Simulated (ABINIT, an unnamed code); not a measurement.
# Quasiparticle gap of RbH (Fm-3m) in ABINIT, part 2 of 3

Wanted: ground state, empty states, screening and self-energy for RbH (Fm-3m).

ABINIT 10.8.3.22 (patched build); LDA and many-body steps on it, plane waves. Known limits of the many-body steps: not at the basis limit; no spin-orbit coupling.

So far. Step 2 (Ground state): The gap is direct, at (0.500, 0.000, 0.000).

The database entry behind the starting cell differs from later determinations by our own check (0.1 to 0.3 % short, probably kX units), so it need not match the best structure at ambient conditions.

### Step 3. Bands along the symmetry lines

Level of this step: DFT, LDA, plane waves, norm-conserving pseudopotentials (ABINIT).

Levels along a band path, at the cheap level, show where the edges lie and whether the meshes to come will hold them.

Input file run.abi:

```
acell 3*1.0 Angstrom
rprim 
  0.000000000000 3.018500000000 3.018500000000
  3.018500000000 0.000000000000 3.018500000000
  3.018500000000 3.018500000000 0.000000000000
ntypat 2
znucl 37 1
natom 2
typat 1 2
xred 
  0.000000000000 0.000000000000 0.000000000000
  0.500000000000 0.500000000000 0.500000000000
pp_dirpath "pseudos"
pseudos "Rb.upf, H.upf"
ecut 31
iscf -2
irdden 1
kptopt 0
nkpt 50
kpt 
  0.00000000 0.00000000 0.00000000
  0.06250000 0.00000000 0.06250000
  0.12500000 0.00000000 0.12500000
  0.18750000 0.00000000 0.18750000
  0.25000000 0.00000000 0.25000000
  0.31250000 0.00000000 0.31250000
  0.37500000 0.00000000 0.37500000
  0.43750000 0.00000000 0.43750000
  0.50000000 0.00000000 0.50000000
  0.51562500 0.03125000 0.51562500
  0.53125000 0.06250000 0.53125000
  0.54687500 0.09375000 0.54687500
  0.56250000 0.12500000 0.56250000
  0.57812500 0.15625000 0.57812500
  0.59375000 0.18750000 0.59375000
  0.60937500 0.21875000 0.60937500
  0.62500000 0.25000000 0.62500000
  0.37500000 0.37500000 0.75000000
  0.32812500 0.32812500 0.65625000
  0.28125000 0.28125000 0.56250000
  0.23437500 0.23437500 0.46875000
  0.18750000 0.18750000 0.37500000
  0.14062500 0.14062500 0.28125000
  0.09375000 0.09375000 0.18750000
  0.04687500 0.04687500 0.09375000
  0.00000000 0.00000000 0.00000000
  0.06250000 0.06250000 0.06250000
  0.12500000 0.12500000 0.12500000
  0.18750000 0.18750000 0.18750000
  0.25000000 0.25000000 0.25000000
  0.31250000 0.31250000 0.31250000
  0.37500000 0.37500000 0.37500000
  0.43750000 0.43750000 0.43750000
  0.50000000 0.50000000 0.50000000
  0.50000000 0.46875000 0.53125000
  0.50000000 0.43750000 0.56250000
  0.50000000 0.40625000 0.59375000
  0.50000000 0.37500000 0.62500000
  0.50000000 0.34375000 0.65625000
  0.50000000 0.31250000 0.68750000
  0.50000000 0.28125000 0.71875000
  0.50000000 0.25000000 0.75000000
  0.50000000 0.21875000 0.71875000
  0.50000000 0.18750000 0.68750000
  0.50000000 0.15625000 0.65625000
  0.50000000 0.12500000 0.62500000
  0.50000000 0.09375000 0.59375000
  0.50000000 0.06250000 0.56250000
  0.50000000 0.03125000 0.53125000
  0.50000000 0.00000000 0.50000000
istwfk *1
nband 12
nbdbuf 2
tolwfr 1e-08
nstep 40
prtwf 0
prtvol 0
indata_prefix "in"
outdata_prefix "out"
tmpdata_prefix "tmp"
```

Started as:

```bash
$ abinit run.abi > log
```

Numbers of over 12 decimals in the logs are rounded to 6 here.

The log of the run:

```text
.Version 10.8.3.22 of ABINIT. v10.8.2 released Aug 2026.

 Symmetries : space group Fm -3 m (#225); Bravais cF (face-center cubic)
[... echo of the input left out ...]
== DATASET  1 ==================================================================
-   mpi_nproc: 1, omp_nthreads: -1 (-1 if OMP is not activated)

--- !DatasetInfo
iteration_state: {dtset: 1, }
dimensions: {natom: 2, nkpt: 50, mband: 12, nsppol: 1, nspinor: 1, nspden: 1, mpw: 3119, }
cutoff_energies: {ecut:  31.0, pawecutdg:  -1.0, }
electrons: {nelect:   1.00000000E+01, charge:   0.00000000E+00, occopt:   1.00000000E+00, tsmear:   1.00000000E-02, }

 Real(R)+Recip(G) space primitive vectors, cartesian coordinates (Bohr,Bohr^-1):
 R(1)=  0.0000000  5.7041383  5.7041383  G(1)= -0.0876557  0.0876557  0.0876557
 R(2)=  5.7041383  0.0000000  5.7041383  G(2)=  0.0876557 -0.0876557  0.0876557
 R(3)=  5.7041383  5.7041383  0.0000000  G(3)=  0.0876557  0.0876557 -0.0876557
 Unit cell volume ucvol=  3.7119331E+02 bohr^3
 Angles (23,13,12)=  6.00000000E+01  6.00000000E+01  6.00000000E+01 degrees

 getcut: wavevector=  0.0000  0.0000  0.0000  ngfft=  45  45  45
         ecut(hartree)=     31.000   => boxcut(ratio)=   2.17621

--- Pseudopotential description ------------------------------------------------
- Rb Generated using ONCVPSP code by D. R. Hamann
- 37.00000   9.00000  180309                  znucl, zion, pspdat
12 -1012 2 -1 2226                            pspcod,pspxc,lmax,lloc,mmax
     nproj     2     2     2
  pspatm : epsatm=   34.43095479
         --- l  ekb(1:nproj) -->
             0    9.016699   -0.508289
             1    3.217695   -0.387021
             2    1.152608   -1.054299
 pspatm: atomic psp has been read  and splines computed

- H Generated using ONCVPSP code by D. R. Hamann
-  1.00000   1.00000  180309                  znucl, zion, pspdat
12 -1012 1 -1 1180                            pspcod,pspxc,lmax,lloc,mmax
     nproj     2     1     0
  pspatm : epsatm=    0.35439867
         --- l  ekb(1:nproj) -->
[...]
1   -0.275071
 pspatm: atomic psp has been read  and splines computed

--------------------------------------------------------------------------------

================================================================================
 prteigrs : about to open file out_EIG
 Non-SCF case, kpt    1 (  0.00000  0.00000  0.00000), residuals and eigenvalues=
  6.98E-09  1.85E-09  2.81E-09  6.75E-09  3.07E-09  3.07E-09  9.18E-10  4.59E-09
  4.73E-09  6.55E-09  7.11E-08  1.44E-06
 -9.8069E-01 -3.8849E-01 -3.8849E-01 -3.8849E-01 -9.3776E-02  2.2017E-01
  2.2210E-01  2.2210E-01  2.2210E-01  2.9067E-01  2.9067E-01  3.6560E-01
 Non-SCF case, kpt    2 (  0.06250  0.00000  0.06250), residuals and eigenvalues=
  3.34E-09  3.70E-09  1.19E-09  1.85E-09  6.72E-09  7.68E-09  1.16E-09  1.03E-09
  4.16E-09  5.55E-09  1.20E-08  4.05E-06
 -9.8062E-01 -3.8929E-01 -3.8873E-01 -3.8873E-01 -9.0880E-02  2.1406E-01
[...]
Non-SCF case, kpt    3 (  0.12500  0.00000  0.12500), residuals and eigenvalues=
  1.13E-09  3.39E-09  1.78E-09  4.11E-09  2.25E-09  7.87E-09  1.00E-09  3.75E-09
  9.34E-09  1.68E-09  1.79E-08  7.59E-05
[...]
Non-SCF case, kpt   49 (  0.50000  0.03125  0.53125), residuals and eigenvalues=
[...]
Non-SCF case, kpt   50 (  0.50000  0.00000  0.50000), residuals and eigenvalues=
[...]
-9.7879E-01 -4.0498E-01 -3.9468E-01 -3.9468E-01 -4.8369E-02  1.3536E-01
  1.6599E-01  2.9820E-01  2.9820E-01  3.0906E-01  3.4414E-01  3.6300E-01

--- !ResultsGS
iteration_state: {dtset: 1, }
comment   : Summary of ground state results
lattice_vectors:
- [  0.0000000,   5.7041383,   5.7041383, ]
- [  5.7041383,   0.0000000,   5.7041383, ]
- [  5.7041383,   5.7041383,   0.0000000, ]
lattice_lengths: [   8.06687,    8.06687,    8.06687, ]
lattice_angles: [ 60.000,  60.000,  60.000, ] # degrees, (23, 13, 12)
lattice_volume:   3.7119331E+02
convergence: {deltae:  0.000E+00, res2:  0.000E+00, residm:  9.927E-09, diffor:  0.000E+00, }
etotal    :  -2.76958452E+01
entropy   :   0.00000000E+00
fermie    :  -2.02276083E-02
cartesian_stress_tensor: null
pressure_GPa: null
xred      :
- [  0.0000E+00,   0.0000E+00,   0.0000E+00, Rb]
- [  5.0000E-01,   5.0000E-01,   5.0000E-01,  H]
cartesian_forces: null
force_length_stats: {min: null, max: null, mean: null, }

 Integrated electronic density in atomic spheres:
 ------------------------------------------------
 Atom  Sphere_radius  Integrated_density
[...]
================================================================================

 ----iterations are completed or convergence reached----

 Mean square residual over all n,k,spin=   43.950E-10; max=  99.266E-10
 reduced coordinates (array xred) for    2 atoms
       0.000000000000      0.000000000000      0.000000000000
       0.500000000000      0.500000000000      0.500000000000

 cartesian coordinates (angstrom) at end:
[...]
length scales=  1.889726125908  1.889726125908  1.889726125908 bohr
              =  1.000000000000  1.000000000000  1.000000000000 angstroms
 prteigrs : about to open file out_EIG
 Eigenvalues (hartree) for nkpt=  50  k points:
 kpt#   1, nband= 12, wtk=  1.00000, kpt=  0.0000  0.0000  0.0000 (reduced coord)
[...]
kpt#   2, nband= 12, wtk=  1.00000, kpt=  0.0625  0.0000  0.0625 (reduced coord)
[...]
kpt#   3, nband= 12, wtk=  1.00000, kpt=  0.1250  0.0000  0.1250 (reduced coord)
[...]
kpt#  49, nband= 12, wtk=  1.00000, kpt=  0.5000  0.0313  0.5313 (reduced coord)
  -0.97879   -0.40489   -0.39478   -0.39471   -0.04792    0.13559    0.16561    0.28333
   0.29900    0.31892    0.35127    0.36297
 kpt#  50, nband= 12, wtk=  1.00000, kpt=  0.5000  0.0000  0.5000 (reduced coord)
  -0.97879   -0.40498   -0.39468   -0.39468   -0.04837    0.13536    0.16599    0.29820
   0.29820    0.30906    0.34414    0.36300

== END DATASET(S) ==============================================================
================================================================================

 -outvars: echo values of variables after computation  --------
            nband          12
             nkpt          50
          spgroup         225
 [... the other variables as echoed above ...]

 Calculation completed.
```

Numbers from this step:

```
gap                        : 2.536 eV
k of the valence top       : 0.5, 0.5, 0.5
k of the conduction bottom : 0.5, 0.5, 0.5
least direct gap           : 2.536 eV
```

The gap is 2.536 eV, as in the run before at this level.

Electronic bands along the path, in eV, zero at the top of the highest filled band; v1 is the highest filled band, c1 the lowest empty one:

| point | v4 | v3 | v2 | v1 | c1 | c2 | c3 | c4 |
| --- | --- | --- | --- | --- | --- | --- | --- | --- |
| Γ | -10.02 | -10.02 | -10.02 | -2.00 | 6.54 | 6.59 | 6.59 | 6.59 |
| halfway | -10.28 | -10.11 | -10.11 | -1.10 | 4.71 | 5.09 | 7.18 | 7.18 |
| X | -10.47 | -10.19 | -10.19 | -0.77 | 4.23 | 5.07 | 8.66 | 8.66 |
| halfway | -10.45 | -10.23 | -10.18 | -0.67 | 4.26 | 4.99 | 7.70 | 8.05 |
| U | -10.39 | -10.31 | -10.15 | -0.45 | 4.08 | 4.83 | 7.29 | 7.49 |
| jump to K | -10.39 | -10.31 | -10.15 | -0.45 | 4.08 | 4.83 | 7.29 | 7.49 |
| halfway | -10.33 | -10.14 | -10.05 | -0.87 | 4.24 | 5.07 | 6.80 | 7.49 |
| Γ | -10.02 | -10.02 | -10.02 | -2.00 | 6.54 | 6.59 | 6.59 | 6.59 |
| halfway | -10.29 | -10.05 | -10.05 | -1.16 | 4.32 | 6.56 | 6.56 | 6.70 |
| L | -10.54 | -10.08 | -10.08 | 0.00 | 2.54 | 6.02 | 6.02 | 7.68 |
| halfway | -10.46 | -10.21 | -10.12 | -0.21 | 3.31 | 5.10 | 6.48 | 8.80 |
| W | -10.33 | -10.33 | -10.21 | -0.41 | 4.60 | 4.60 | 5.89 | 9.75 |
| halfway | -10.43 | -10.23 | -10.20 | -0.60 | 4.33 | 4.92 | 6.77 | 8.99 |
| X | -10.47 | -10.19 | -10.19 | -0.77 | 4.23 | 5.07 | 8.66 | 8.66 |

The electronic bands as a text plot (rows in eV, shown from -8.0 to 7.6 only):

```
    7.3 |     ++++      +++     +++++          ++             +
    6.6 |+++++             ++++++  ++++++++++++      ++++    +
    6.0 |  ++                      +++   ++    ++++++    ++++
    5.3 |    +++     ++         +++        +        +++        ++
    4.7 |     +++++++  +++++++++ ++                    ++++++++
    4.0 |          +++++++++  +++           +           +    ++++
    3.4 |                   ++               +++      ++
    2.7 |                                       ++++++
    2.1 |
    1.4 |
    0.8 |
    0.1 |                                       ******
   -0.5 |         **************             ***      ***********
   -1.2 |    *****              ***         *
   -1.8 |****                      *********
   -2.5 |
   -3.1 |
   -3.8 |
   -4.4 |
   -5.1 |
   -5.7 |
   -6.4 |
   -7.0 |
   -7.7 |
         Γ           X  U|K            Γ         L        W     X
```

### Step 4. Empty states on the mesh, 4×4×4 mesh, 141 bands

The sums over transitions need many empty states on a uniform mesh; this step solves for them.

Input file run.abi:

```
acell 3*1.0 Angstrom
rprim 
  0.000000000000 3.018500000000 3.018500000000
  3.018500000000 0.000000000000 3.018500000000
  3.018500000000 3.018500000000 0.000000000000
ntypat 2
znucl 37 1
natom 2
typat 1 2
xred 
  0.000000000000 0.000000000000 0.000000000000
  0.500000000000 0.500000000000 0.500000000000
pp_dirpath "pseudos"
pseudos "Rb.upf, H.upf"
ecut 31
ngkpt 4 4 4
nshiftk 1
shiftk 0 0 0
kptopt 1
chksymbreak 0
iscf -2
irdden 1
istwfk *1
nband 141
nbdbuf 12
tolwfr 1e-09
nstep 60
prtvol 0
indata_prefix "in"
outdata_prefix "out"
tmpdata_prefix "tmp"
```

Started as:

```bash
$ abinit run.abi > log
```

The log of the run:

```text
.Version 10.8.3.22 of ABINIT. v10.8.2 released Aug 2026.

 Symmetries : space group Fm -3 m (#225); Bravais cF (face-center cubic)
[... echo of the input left out ...]
== DATASET  1 ==================================================================
-   mpi_nproc: 1, omp_nthreads: -1 (-1 if OMP is not activated)

--- !DatasetInfo
iteration_state: {dtset: 1, }
dimensions: {natom: 2, nkpt: 8, mband: 141, nsppol: 1, nspinor: 1, nspden: 1, mpw: 3119, }
cutoff_energies: {ecut:  31.0, pawecutdg:  -1.0, }
electrons: {nelect:   1.00000000E+01, charge:   0.00000000E+00, occopt:   1.00000000E+00, tsmear:   1.00000000E-02, }

 Real(R)+Recip(G) space primitive vectors, cartesian coordinates (Bohr,Bohr^-1):
 R(1)=  0.0000000  5.7041383  5.7041383  G(1)= -0.0876557  0.0876557  0.0876557
 R(2)=  5.7041383  0.0000000  5.7041383  G(2)=  0.0876557 -0.0876557  0.0876557
 R(3)=  5.7041383  5.7041383  0.0000000  G(3)=  0.0876557  0.0876557 -0.0876557
 Unit cell volume ucvol=  3.7119331E+02 bohr^3
 Angles (23,13,12)=  6.00000000E+01  6.00000000E+01  6.00000000E+01 degrees

 getcut: wavevector=  0.0000  0.0000  0.0000  ngfft=  45  45  45
         ecut(hartree)=     31.000   => boxcut(ratio)=   2.17621

--- Pseudopotential description ------------------------------------------------
- Rb Generated using ONCVPSP code by D. R. Hamann
- 37.00000   9.00000  180309                  znucl, zion, pspdat
12 -1012 2 -1 2226                            pspcod,pspxc,lmax,lloc,mmax
     nproj     2     2     2
  pspatm : epsatm=   34.43095479
         --- l  ekb(1:nproj) -->
             0    9.016699   -0.508289
             1    3.217695   -0.387021
             2    1.152608   -1.054299
 pspatm: atomic psp has been read  and splines computed

- H Generated using ONCVPSP code by D. R. Hamann
-  1.00000   1.00000  180309                  znucl, zion, pspdat
12 -1012 1 -1 1180                            pspcod,pspxc,lmax,lloc,mmax
     nproj     2     1     0
  pspatm : epsatm=    0.35439867
         --- l  ekb(1:nproj) -->
[...]
1   -0.275071
 pspatm: atomic psp has been read  and splines computed

--------------------------------------------------------------------------------

================================================================================
 prteigrs : about to open file out_EIG
 Non-SCF case, kpt    1 (  0.00000  0.00000  0.00000), residuals and eigenvalues=
  5.02E-11  2.78E-11  3.85E-11  5.34E-11  6.03E-10  9.20E-10  2.22E-11  1.90E-10
  3.18E-10  2.04E-10  7.91E-10  7.17E-10  6.15E-11  1.73E-10  3.24E-10  4.26E-11
  2.07E-11  1.75E-10  1.39E-11  5.09E-11  6.13E-10  8.06E-11  2.71E-10  1.74E-11
[...]
8.90E-10  2.47E-08  2.50E-05  1.58E-09  1.44E-07
 -9.8069E-01 -3.8849E-01 -3.8849E-01 -3.8849E-01 -9.3776E-02  2.2017E-01
  2.2210E-01  2.2210E-01  2.2210E-01  2.9067E-01  2.9067E-01  3.6560E-01
  3.9415E-01  3.9415E-01  3.9415E-01  6.9404E-01  6.9404E-01  6.9404E-01
[...]
3.4019E+00  3.4019E+00  3.4019E+00  3.4042E+00  3.4042E+00  3.4042E+00
  3.4042E+00  3.4042E+00  3.4042E+00  3.4061E+00  3.4061E+00  3.5673E+00
[...]
prteigrs : prtvol=0 or 1, do not print more k-points.

--- !ResultsGS
iteration_state: {dtset: 1, }
comment   : Summary of ground state results
lattice_vectors:
- [  0.0000000,   5.7041383,   5.7041383, ]
- [  5.7041383,   0.0000000,   5.7041383, ]
- [  5.7041383,   5.7041383,   0.0000000, ]
lattice_lengths: [   8.06687,    8.06687,    8.06687, ]
lattice_angles: [ 60.000,  60.000,  60.000, ] # degrees, (23, 13, 12)
lattice_volume:   3.7119331E+02
convergence: {deltae:  0.000E+00, res2:  0.000E+00, residm:  9.960E-10, diffor:  0.000E+00, }
etotal    :  -2.76958452E+01
entropy   :   0.00000000E+00
fermie    :  -2.02276083E-02
cartesian_stress_tensor: null
pressure_GPa: null
xred      :
- [  0.0000E+00,   0.0000E+00,   0.0000E+00, Rb]
- [  5.0000E-01,   5.0000E-01,   5.0000E-01,  H]
cartesian_forces: null
force_length_stats: {min: null, max: null, mean: null, }

 Integrated electronic density in atomic spheres:
 ------------------------------------------------
 Atom  Sphere_radius  Integrated_density
[...]
================================================================================

 ----iterations are completed or convergence reached----

 Mean square residual over all n,k,spin=   34.827E-11; max=  99.596E-11
 reduced coordinates (array xred) for    2 atoms
       0.000000000000      0.000000000000      0.000000000000
       0.500000000000      0.500000000000      0.500000000000

 cartesian coordinates (angstrom) at end:
    1      0.000000     0.000000     0.000000
    2      3.018500     3.018500     3.018500
 length scales=  1.889726125908  1.889726125908  1.889726125908 bohr
              =  1.000000000000  1.000000000000  1.000000000000 angstroms
 prteigrs : about to open file out_EIG
 Eigenvalues (hartree) for nkpt=   8  k points:
 kpt#   1, nband=141, wtk=  0.01563, kpt=  0.0000  0.0000  0.0000 (reduced coord)
[...]
3.32764    3.32764    3.34072    3.40098    3.40098    3.40098    3.40188    3.40188
   3.40188    3.40420    3.40420    3.40420    3.40424    3.40424    3.40424    3.40614
   3.40614    3.56729    3.56738    3.60480    3.60480
 prteigrs : prtvol=0 or 1, do not print more k-points.

== END DATASET(S) ==============================================================
================================================================================

 -outvars: echo values of variables after computation  --------
            nband         141
             nkpt           8
          spgroup         225
 [... the other variables as echoed above ...]

 Calculation completed.
```

This step gave:

| Item | Value |
| --- | --- |
| gap | 2.536 eV |
| k of the valence top | 0.5, 0, 0 |
| k of the conduction bottom | 0.5, 0, 0 |
| least direct gap | 2.536 eV |
| k points computed | 8 |
| lowest point of the top converged band, above the valence top | 92.3685 eV |

On this mesh the gap is 2.536 eV.

### Step 5. Screening, 4×4×4 mesh, 129 bands, screening to 176.9 eV

The RPA dielectric matrix is built and inverted for each q.

This step: RPA screening on LDA, plane waves, norm-conserving pseudopotentials.

Changes to run.abi since step 4:

```diff
@@ -20,10 +20,11 @@
 chksymbreak 0
-iscf -2
-irdden 1
 istwfk *1
-nband 141
-nbdbuf 12
-tolwfr 1e-09
-nstep 60
-prtvol 0
+occopt 1
+irdwfk 1
+optdriver 3
+nband 129
+ecuteps 6.5
+inclvkb 2
+awtr 1
+symchi 1
 indata_prefix "in"
```

Started as:

```bash
$ abinit run.abi > log
```

The log of the run:

```text
.Version 10.8.3.22 of ABINIT. v10.8.2 released Aug 2026.

 Symmetries : space group Fm -3 m (#225); Bravais cF (face-center cubic)
[... echo of the input left out ...]
== DATASET  1 ==================================================================
-   mpi_nproc: 1, omp_nthreads: -1 (-1 if OMP is not activated)

--- !DatasetInfo
iteration_state: {dtset: 1, }
dimensions: {natom: 2, nkpt: 8, mband: 129, nsppol: 1, nspinor: 1, nspden: 1, mpw: 3119, }
cutoff_energies: {ecut:  31.0, pawecutdg:  -1.0, }
electrons: {nelect:   1.00000000E+01, charge:   0.00000000E+00, occopt:   1.00000000E+00, tsmear:   1.00000000E-02, }

 SCREENING: Calculation of the susceptibility and dielectric matrices

 Based on a program developped by R.W. Godby, V. Olevano, G. Onida, and L. Reining.
 Incorporated in ABINIT by V. Olevano, G.-M. Rignanese, and M. Torrent.
.Using double precision arithmetic ; gwpc =  8

[... cell and pseudopotentials left out ...]
--------------------------------------------------------------------------------

 ==== K-mesh for the wavefunctions ====
 Number of points in the irreducible wedge :     8
[... list of points left out ...]
 Together with 48 symmetry operations and time-reversal symmetry
 yields    64 points in the full Brillouin Zone.

 ==== Q-mesh for the screening function ====
 Number of points in the irreducible wedge :     8
[... list of points left out ...]
 Together with 48 symmetry operations and time-reversal symmetry
 yields    64 points in the full Brillouin Zone.

 setmesh: FFT mesh size selected  =    30x   30x   30
          total number of points  =        27000

 vcoul_init : cutoff-mode = AUXILIARY_FUNCTION
 q-points for optical limit:   1
     1)      0.000010    0.000020    0.000030

- screening: taking advantage of time-reversal symmetry
- Maximum band index for partially occupied states nbvw = 5
- Remaining bands to be divided among processors   nbcw = 124
- Number of bands treated by each node ~124

 Number of electrons calculated from density =   10.0000; Expected =   10.0000
 average of density, n =  0.026940
 r_s =    2.0694
 omega_plasma =   15.8327 [eV]

 calculating chi0 at frequencies [eV] :
  1    0.000000E+00    0.000000E+00
  2    0.000000E+00    1.583272E+01

--------------------------------------------------------------------------------
  q-point number  1        q = ( 0.000000, 0.000000, 0.000000) [r.l.u.]
--------------------------------------------------------------------------------
[... chi0 elements left out ...]
 For q-point:  0.000010 0.000020 0.000030
  dielectric constant =   2.9006
  dielectric constant without local fields =   3.3193

  Average fulfillment of the sum rule on Im[epsilon] for q-point    1 :     90.27  [%]
[... wings left out ...]
  q-point number  2        q = ( 0.250000, 0.000000, 0.000000) [r.l.u.]
--------------------------------------------------------------------------------
[... chi0 elements left out ...]
  Average fulfillment of the sum rule on Im[epsilon] for q-point    2 :     95.62  [%]

 [... 6 further q-points ...]
```

Numbers from this step:

* ε∞ with local fields, on this mesh, along the program's q direction: 2.901
* the same without local fields: 3.319
* plasma frequency: 15.83 eV
* plane waves in the screening matrix: 283

Local fields lower ε∞ by 13 %.

(Continued in part 3 of 3.)

[Paths, hosts, dates, memory and timing lines, banners, echoed tables and standing remarks are left out of the program output.]

[Logs are printed without paths, hosts, clocks, repeated set-up lines and the standing remarks that a program may print on its own settings, such as how far it seeks lower states.]

[Runs of the session that timed out or met a known fault of the program may be left out.]

[Hosts, paths, dates, database ids (printed as entryN), source tags and the programs' standing remarks are cut or masked in the printed files.]

[G0W0 gaps are taken among the corrected bands and points alone; a level outside them can change the order at an edge.]

[Where the unnamed code stands beside ABINIT at settings called matched, ABINIT's density can come from a denser mesh and the files from another edition; pairs whose starting gaps differed by over 0.03 eV were left out, so agreement reads better than it is.]
